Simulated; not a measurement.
# What other settings do to the phonons of GaNi (Pm-3m)

Which inputs matter for the phonons of GaNi (Pm-3m), and which break the run?

Main program and level: unnamed code; DFT PBEsol, scalar-relativistic, plane waves, PAW.

The database entry behind the starting cell differs from later determinations by our own check (about 0.2 % long), so it need not match the best structure at ambient conditions.

## Step 1: Set-up

The structure is cubic, space group Pm-3m (No. 221). Conventional cell: a = 2.873 Å, b = 2.873 Å, c = 2.873 Å, α = 90.00°, β = 90.00°, γ = 90.00°. Ga has 8 Ni at 2.49 Å nearest. Nearest to Ni lie 8 Ga at 2.49 Å. Farther neighbours are not listed.

As a file:

```cif
data_structure
_symmetry_space_group_name_H-M 'Pm-3m'
_symmetry_Int_Tables_number 221
_cell_length_a 2.8729
_cell_length_b 2.8729
_cell_length_c 2.8729
_cell_angle_alpha 90.000
_cell_angle_beta 90.000
_cell_angle_gamma 90.000
_cell_volume 23.71
loop_
_atom_site_label
_atom_site_type_symbol
_atom_site_symmetry_multiplicity
_atom_site_Wyckoff_symbol
_atom_site_fract_x
_atom_site_fract_y
_atom_site_fract_z
_atom_site_occupancy
Ga1 Ga 1 a 0.00000 0.00000 0.00000 1
Ni1 Ni 1 b 0.50000 0.50000 0.50000 1
```

## Step 2: Modes at Γ

The cell comes from relaxations at this level that are not shown. The zone centre comes first: it holds the modes that light can see, as far as symmetry allows. No field response is asked, since the mesh shows no gap.

Contents of input.yaml:

```yaml
crystal:
  lattice:
    - [2.8728911496, 0.0, 0.0]
    - [0.0, 2.8728911496, 0.0]
    - [0.0, 0.0, 2.8728911496]
  atoms:
    - { symbol: Ga, position: [0.0, 0.0, 0.0] }
    - { symbol: Ni, position: [0.5, 0.5, 0.5] }
kpoints:
  mp_grid: { grid: [16, 16, 16] }
hamiltonian:
  xc: pbesol
scf:
  occupations: { method: methfessel_paxton, width: 0.15 }
output:
  eigenvalues: true
phonons:
  method: dfpt
```

Started as:

```console
$ dft run input.yaml --threads 4 --pin off --max-ram 7168MiB --backend cpu --events-out ev --progress --plain --runs-dir out
```

Numbers of over 12 decimals in the logs are rounded to 6 here.

Output:

```text
Engine: dft, aarch64-unknown-linux-gnu
Pseudopotentials: kind: paw
Pseudopotential: Ga, paw, valence charge 13, recommended cutoff 420 eV (normal), Ga.paw
Pseudopotential: Ni, paw, valence charge 18, recommended cutoff 420 eV (normal), Ni.paw
Functional definition: PBEsol
  exchange = pbesol_x
  correlation = pbesol_c
Crystal: 2 atoms, lattice volume = 23.711 Å³
Basis set: ecut = 420 eV, 461 PW (Γ), exchange–correlation on 40×40×40 points (8 copies of the dense FFT grid, shifted against one another)
Bands: 20, of which v1, the nominal top of the filled ones, is band 16 counted from 1 (15 counted from 0)
Symmetry: 48 space group operations
k-points: 405 of 4096 (irreducible under 8 space group operations, time reversal used)
Non-local potential: Ga, projectors of the file, l = 0: 2, l = 1: 2, l = 2: 3, l = 3: 1
Non-local potential: Ni, projectors of the file, l = 0: 3, l = 1: 2, l = 2: 3, l = 3: 1
PAW form: soft (Blöchl's): semilocal exchange-correlation on the pseudo side does not see the compensation charge
PAW frozen core: Ga, regenerated for the run's functional, and the local potential with it (the file was generated under x = pbe(κ = 0.804, μ = 0.219515), c = pbe(β = 0.066725))
PAW frozen core: Ni, regenerated for the run's functional, and the local potential with it (the file was generated under x = pbe(κ = 0.804, μ = 0.219515), c = pbe(β = 0.066725))
PAW one-centre angular grid: Ga, 590 points (default); XC on 64 Gauss nodes
PAW one-centre angular grid: Ni, 590 points (default); XC on 64 Gauss nodes
Initial density: superposition of atomic densities (neutral atoms: chi_scale 0, normalization atom), corrected by the library's trained network
Initial wavefunctions: pseudopotential atomic-orbital guess
Functional: x = pbesol(κ = 0.804, μ = 0.123457), c = pbesol(β = 0.046)
SCF iter   1: F=—  HF=-9549.009895 eV  |F-HF|=—  |Δ(HF+E_count)|=         —  Δρ=2.07e-2  dr2=6.15e-2  ethr=1.77e-3  ⟨swp⟩=4.9  Hψ=32670  notcnv=0
preconditioner: auto → none  [metal: Δε(μ)=0.042 eV  Ē_g=15.206 eV  σ=0.150 eV  W_gap=0.24  n_scr=6 (ndim 8)  ℏωp=36.6 eV  f_vac=0.000  D(μ)=0.73/eV (n_scr^D=6)  sad-step TF]
SCF iter   2: F=—  HF=-9549.002567 eV  |F-HF|=—  |Δ(HF+E_count)|=   7.33e-3  S|Δr|=    0.00e0  Δρ=8.47e-3  dr2=1.22e-2  ethr=1.98e-4  ⟨swp⟩=1.8  Hψ=11831  notcnv=0  defer=6
SCF iter   3: F=—  HF=-9549.001147 eV  |F-HF|=—  |Δ(HF+E_count)|=   1.42e-3  S|Δr|=    0.00e0  Δρ=1.55e-3  dr2=3.54e-4  ethr=3.95e-5  ⟨swp⟩=1.1  Hψ=8108  notcnv=0  defer=10
SCF iter   4: F=—  HF=-9549.001014 eV  |F-HF|=—  |Δ(HF+E_count)|=   1.33e-4  S|Δr|=    0.00e0  Δρ=4.79e-4  dr2=3.89e-5  ethr=1.14e-6  ⟨swp⟩=2.1  Hψ=11946  notcnv=0  defer=10
SCF iter   5: F=—  HF=-9549.000995 eV  |F-HF|=—  |Δ(HF+E_count)|=   1.92e-5  S|Δr|=    0.00e0  Δρ=8.44e-5  dr2=2.35e-7  ethr=1.25e-7  ⟨swp⟩=2.2  Hψ=12172  notcnv=0  defer=10
SCF iter   6: F=—  HF=-9549.000994 eV  |F-HF|=—  |Δ(HF+E_count)|=   9.60e-7  S|Δr|=    0.00e0  Δρ=1.10e-5  dr2=1.44e-8  ethr=7.57e-10  ⟨swp⟩=2.0  Hψ=14342  notcnv=0  defer=10
SCF iter   7: F=—  HF=-9549.000994 eV  |F-HF|=—  |Δ(HF+E_count)|=   1.19e-8  S|Δr|=    0.00e0  Δρ=8.24e-7  dr2=1.02e-10  ethr=4.64e-11  ⟨swp⟩=2.0  Hψ=13904  notcnv=0  defer=10
SCF iter   8: F=-9549.000994 eV  HF=-9549.000994 eV  |F-HF|=1.82e-12  |Δ(HF+E_count)|=  8.00e-11  S|Δr|=    0.00e0  Δρ=1.16e-7  dr2=2.47e-12  ethr=1.00e-12  ⟨swp⟩=6.6  Hψ=37850  notcnv=0
SCF 1 converged in 8 iterations: F = -9549.000994 eV  dr2 = 2.47e-12
  greatest PAW one-centre occupation: 1.001 electrons in one spin orbital (limit 2), on the Ni atom at site 1 (counted from 0), in its partial waves of l = 1
DFPT response loops at Γ: preconditioner auto → Kerker (q_TF=auto, 2.853 Å⁻¹) (partly filled bands, converged f_vac=0.000); β = 1.00, the filter's whole step (`scf.mixing.beta` (0.50) is not read by the response loops under this deck's `scf.mixing.preconditioner`; to damp them name `kerker` or `kerker_dos`, under which they read `scf.mixing.beta`, and type it under 1.00, their step now; both keys bind the ground state too); Broyden in place of MSR1
SCF converged after 8 iterations
Stability not checked: this state was not tested for a lower state beside it, because cold or Methfessel-Paxton smearing, or corrected tetrahedra, fill the levels in a way that the test cannot read (fill_not_monotonic; see scf.lower_state_search)
Free energy (F): -9549.000994 eV
Harris-Foulkes:  -9549.000994 eV  (|F-HF|=1.82e-12)
Internal energy: -9549.001620 eV  (E = F + TS)
E sigma→0 (E₀):  -9549.001150 eV
Entropy (-TS):   0.000627 eV (0.313 meV/atom)
Fermi energy:    16.825831 eV
--- Per-component energies (eV) ---
  E_band       = -258.476639
  E_kinetic    = 404.228367
  E_local      = -5127.011289  (includes V_loc(G=0)·N_el)
  E_nonlocal   = 1067.909376
  E_hartree    = 2255.572435
  E_xc         = -154.453995
  E_vxc        = -169.450976  (∫ρ·V_xc dr)
  E_paw        = -3550.207546  (= ΣΔE_a)
  E_vpaw       = -945.297453  (= ΣTr[D̂ρ^β])
  E_aug_tail   = 0.000334  (compensation charges beyond the density's cutoff)
  E_ewald      = -4446.099568
  E_core_change = 1.060267  (= ΣΔE_core)
  E_smearing   = 0.000627  (= −TS)
  E_closure    = 0.000000  (closes the sum)
  Σ components = -9549.000994   (vs F -9549.000994, Δ=0.00e0)
--- Band table (eV; the first three rows and the last of 405) ---
  k-point 0: bands = [... 12 lower, 15.3975, 15.3975, 15.3975, 21.7653, 21.7653, 21.7653, 27.4334, 27.4334]
  k-point 1: bands = [... 12 lower, 15.3556, 15.3556, 15.3976, 21.1323, 21.8895, 21.8895, 27.4550, 27.8306]
  k-point 2: bands = [... 12 lower, 15.2419, 15.2419, 15.3978, 19.8069, 22.2500, 22.2500, 27.5200, 28.1718]
  k-point 404: bands = [... 12 lower, 15.9018, 15.9018, 17.4215, 20.2878, 20.2878, 20.2878, 20.9699, 20.9699]
--- Phonons (Γ-DFPT): 2 representative perturbations + reference, on 405 of 4096 k-points (Σ response iterations 6) ---
  k mesh reduced under 8 symmetry operations, with k and −k counted as one. Each operation leaves every solved perturbation unchanged. A smaller set is not used because it would not reduce the number of displacements times k-points to solve
  ASR residual: 1.127e-4 → 0.000e0 eV/Å²; symmetrization residual: 2.376e-6 eV/Å²
  ASR residual per site (eV/Å²): 2.81e-5 1.13e-4
  Γ frequencies (cm⁻¹): 0.00 0.00 0.00 212.48 212.48 212.48
  non-analytic LO–TO correction: not included (Born effective charges unavailable; polar crystals: no LO–TO splitting at Γ)
```

Wall time 26 s (4 threads of Arm Neoverse N1, shared host); peak memory 0.88 GiB; 92 s of CPU time.

Reading the cycles: dr2 is the Hartree energy of the density residual (eV), the measure of convergence; HF is the Harris–Foulkes estimate of the energy, which meets the free energy F at convergence.

This run has no spin polarisation, although Ni can carry a moment.

This step gave:

```
volume per atom                                         : 11.86 Å³
gap on the k-mesh                                       : 0 eV
sum-rule residual before enforcement                    : 1.13e-4 eV/Å²
point group                                             : m-3m
highest optical mode at the zone centre (no LO-TO term) : 212.5 cm⁻¹
lowest optical zone-centre mode                         : 212.5 cm⁻¹
```

Patterns of degenerate modes are one choice out of their space. The modes at Γ (shares of kinetic energy by element, %):

```
mode  frequency (cm⁻¹)  symmetry  Ga %  Ni %
   1               0.0  acoustic    54    46
   2               0.0  acoustic    54    46
   3               0.0  acoustic    54    46
   4             212.5       T1u    46    54
   5             212.5       T1u    46    54
   6             212.5       T1u    46    54
```

Displacements in mode 6 (212.5 cm⁻¹), the largest set to 1:
```
Ga1  0.00  0.00 -0.84
Ni2  0.00  0.00  1.00
```

Before it was imposed, the acoustic sum rule was missed by 1.1e-4 eV/Å². Small misses are needed for a sound result but don't prove that mesh and cutoff are converged. The lowest optical mode is real, 212 cm⁻¹.

## Step 3: Phonons on a q mesh

Stability and thermal properties need the whole zone. Linear response on a 4×4×4 q mesh gives force constants as far as a supercell of that size would.

input.yaml: that of step 2 with these lines changed.

```diff
@@ -18 +18,8 @@
   method: dfpt
+  qmesh: [4, 4, 4]
+  temperatures: { t_max: 1000, t_step: 50 }
+  qpath:
+    path:
+      - [[0.0, 0.0, 0.0], [0.0, 0.5, 0.0], [0.5, 0.5, 0.0], [0.0, 0.0, 0.0], [0.5, 0.5, 0.5], [0.0, 0.5, 0.0]]
+      - [[0.5, 0.5, 0.5], [0.5, 0.5, 0.0]]
+    npoints: 10
```

Output:

```text
[...]
Crystal: 2 atoms, lattice volume = 23.711 Å³
Basis set: ecut = 420 eV, 461 PW (Γ), exchange–correlation on 40×40×40 points (8 copies of the dense FFT grid, shifted against one another)
Bands: 20, of which v1, the nominal top of the filled ones, is band 16 counted from 1 (15 counted from 0)
Symmetry: 48 space group operations
k-points: 165 of 4096
[...]
SCF iter   1: F=—  HF=-9549.009898 eV  |F-HF|=—  |Δ(HF+E_count)|=         —  Δρ=2.07e-2  dr2=6.15e-2  ethr=1.77e-3  ⟨swp⟩=5.0  Hψ=13377  notcnv=0
[...]
SCF iter   8: F=-9549.000994 eV  HF=-9549.000994 eV  |F-HF|=0.00e0  |Δ(HF+E_count)|=  9.46e-11  S|Δr|=    0.00e0  Δρ=1.20e-7  dr2=2.61e-12  ethr=1.00e-12  ⟨swp⟩=6.8  Hψ=15517  notcnv=0
SCF 1 converged in 8 iterations: F = -9549.000994 eV  dr2 = 2.61e-12
[...]
phonons: the bands overlap, so this run is a metal and interpolates without the dipole-dipole term. If the crystal is really an insulator or semiconductor, its LO-TO splitting is missing
NSCF: frozen V_eff on 165 k-points
[...]
DFPT response loops at q = (0, 0, 0) (fractional): preconditioner auto → Kerker (q_TF=auto, 2.853 Å⁻¹) (partly filled bands, converged f_vac=0.000); β = 1.00, the filter's whole step (`scf.mixing.beta` (0.50) is not read by the response loops under this deck's `scf.mixing.preconditioner`; to damp them name `kerker` or `kerker_dos`, under which they read `scf.mixing.beta`, and type it under 1.00, their step now; both keys bind the ground state too); Broyden in place of MSR1
[...]
SCF converged after 8 iterations
[...]
Free energy (F): -9549.000994 eV
[...]
Internal energy: -9549.001620 eV  (E = F + TS)
E sigma→0 (E₀):  -9549.001150 eV
Entropy (-TS):   0.000627 eV (0.313 meV/atom)
Fermi energy:    16.825831 eV
[...]
--- Band table (eV; the first three rows and the last of 165) ---
  k-point 0: bands = [... 12 lower, 15.3975, 15.3975, 15.3975, 21.7653, 21.7653, 21.7653, 27.4334, 27.4334]
  k-point 1: bands = [... 12 lower, 15.3556, 15.3556, 15.3976, 21.1323, 21.8895, 21.8895, 27.4550, 27.8306]
  k-point 2: bands = [... 12 lower, 15.2419, 15.2419, 15.3978, 19.8069, 22.2500, 22.2500, 27.5200, 28.1718]
  k-point 164: bands = [... 12 lower, 15.9018, 15.9018, 17.4215, 20.2878, 20.2878, 20.2878, 20.9699, 20.9699]
--- Phonons (Γ-DFPT): 2 representative perturbations + reference (Σ response iterations 6) ---
  ASR residual: 1.113e-4 → 0.000e0 eV/Å²; symmetrization residual: 3.002e-6 eV/Å²
  ASR residual per site (eV/Å²): 2.61e-5 1.11e-4
  Γ frequencies (cm⁻¹): 0.00 0.00 0.00 212.48 212.48 212.48
--- Phonons (arbitrary-q DFPT): 10 irreducible q on the 4×4×4 mesh ---
  q = [0.0000, 0.0000, 0.0000] (star 1, of the zone-centre solve; hermiticity 1.13e-6, symmetrization 6.19e-12): -0.00 -0.00 0.00 212.48 212.48 212.48
  q = [0.0000, 0.0000, 0.2500] (star 6, 4 solved perturbations in 4032 linear systems a pass and spin channel, the states on 1296 of 4096 k-point pairs; hermiticity 3.92e-7, symmetrization 3.69e-13): 84.09 84.09 122.29 192.19 192.19 218.97
[...]
q = [0.0000, 0.2500, -0.5000] (star 12, 6 solved perturbations on 1296 of 4096 k-point pairs; hermiticity 1.42e-6, symmetrization 6.82e-8): 89.12 114.74 148.95 150.56 225.97 237.42
[...]
sum rule: each row above includes the acoustic sum rule's correction from the zone centre's row sums; it moved no ω² by more than (0.72 cm⁻¹)²
  mesh force constants: q→R imaginary residual 2.98e-18; ASR residual 1.113e-4 → 0.000e0 eV/Å²; symmetrization residual 5.329e-15 eV/Å²
  interpolated dispersion: 62 rows × 6 modes
  density of states and harmonic sums: on the 24×24×24 q-mesh, interpolated from the force constants of a 4×4×4 supercell (no non-analytic term)
  largest difference from the sums on the solved wave vectors: F 1.03e-2 eV, S 1.44e-5 and C_V 4.02e-6 eV/K
  zero-point energy: 0.058212 eV/cell   skipped modes (ω ≤ 0): 3   left out of the sums: 3.62e-5 of the cell's modes: C_V's classical limit lies that fraction below 3 k_B per atom; for a crystal, a wire or a layer, F and S can be off by more, and a phonons.interpolated_qmesh denser along its periods is the remedy for the sampling
```

The job ended after 15 min (4 threads; peak memory 3.1 GiB).

Numbers from this step:

| Property | Result |
| --- | --- |
| sum-rule residual before enforcement | 1.11e-4 eV/Å² |
| lowest frequency on the path | 0 cm⁻¹ |
| highest frequency on the path or at a solved wavevector | 248.8 cm⁻¹ |
| mean frequency | 156.5 cm⁻¹ |
| Debye temperature (second moment) | 310 K |
| logarithmic mean frequency | 144 cm⁻¹ |
| lowest mode on the q mesh (acoustic modes at Γ apart) | 37.22 cm⁻¹ |
| zero-point energy per atom | 29.11 meV |
| heat capacity at 300 K | 23.67 J/(mol atoms K) |
| vibrational entropy at 300 K | 34.83 J/(mol atoms K) |

Frequencies (cm⁻¹) solved at each irreducible wavevector; negative means imaginary. Frequencies by wavevector, by row:

```
q in reciprocal lattice units  star  mode 1  mode 2  mode 3  mode 4  mode 5  mode 6
                        0 0 0     1       0       0       0   212.5   212.5   212.5
                     0 0 0.25     6    84.1    84.1   122.3   192.2   192.2     219
                     0 0 -0.5     3   132.4   132.4   152.8   152.8   188.7   223.1
                  0 0.25 0.25    12    37.2   112.3     147   178.9   195.8   230.1
                  0 0.25 -0.5    12    89.1   114.7   148.9   150.6     226   237.4
                  0 -0.5 -0.5     3      77      77   148.5   164.8   248.8   248.8
               0.25 0.25 0.25     8    76.3    76.3   137.9   209.8   209.8   211.9
               0.25 0.25 -0.5    12   102.1   103.8   111.3   178.2   221.1   236.5
               0.25 -0.5 -0.5     6   101.5   101.5   135.5   175.7   231.3   231.3
               -0.5 -0.5 -0.5     1   144.1   144.1   144.1   199.7   199.7   199.7
```

Symmetry leaves 10 wavevectors to solve. The lowest mode among them, the acoustic zeros apart, lies at q = (0, 0.25, 0.25) and is real, 37.2 cm⁻¹.

## Step 4: Test: field response on

The change under test: field response on. The response to a static field needs a gap. Against the base run the input also has no q mesh and a cap on SCF iterations.

input.yaml, the sections that differ from step 3:

```yaml
scf:
  occupations: { method: methfessel_paxton, width: 0.15 }
  max_iter: 100
phonons:
  method: dfpt
  dielectric: true
  rigid_motions: translations
# crystal, kpoints, hamiltonian, output: as in step 3
```

Output:

```text
Error: inconsistent input (total_charge, phonons.dielectric): the neutral cell has an odd electron count (31.000), which no filling of whole bands holds here — the response to a homogeneous field is an insulator's; give the cell's own charge, if that leaves an even count, or lock an odd total moment (magnetization.spin_polarized: true, magnetization.spin_locking.lock_magnetization: hard, an odd magnetization.initial_magnetization), or remove phonons.dielectric
```

Elapsed: 0.15 s, on 4 threads; peak memory 0.18 GiB.

The input was rejected at the start.

The program's message: “Error: inconsistent input (total_charge, phonons.dielectric): the neutral cell has an odd electron count (31.000), which no filling of whole bands holds here — the response to a homogeneous field is a …”

The fault put into the input: a field response asked of a metal.

[end of part 1 of 2]

[Logs are printed without paths, hosts, clocks, repeated set-up lines and the standing remarks that a program may print on its own settings, such as how far it seeks lower states.]

[Hosts, paths, dates, database ids (printed as entryN), source tags and the programs' standing remarks are cut or masked in the printed files.]
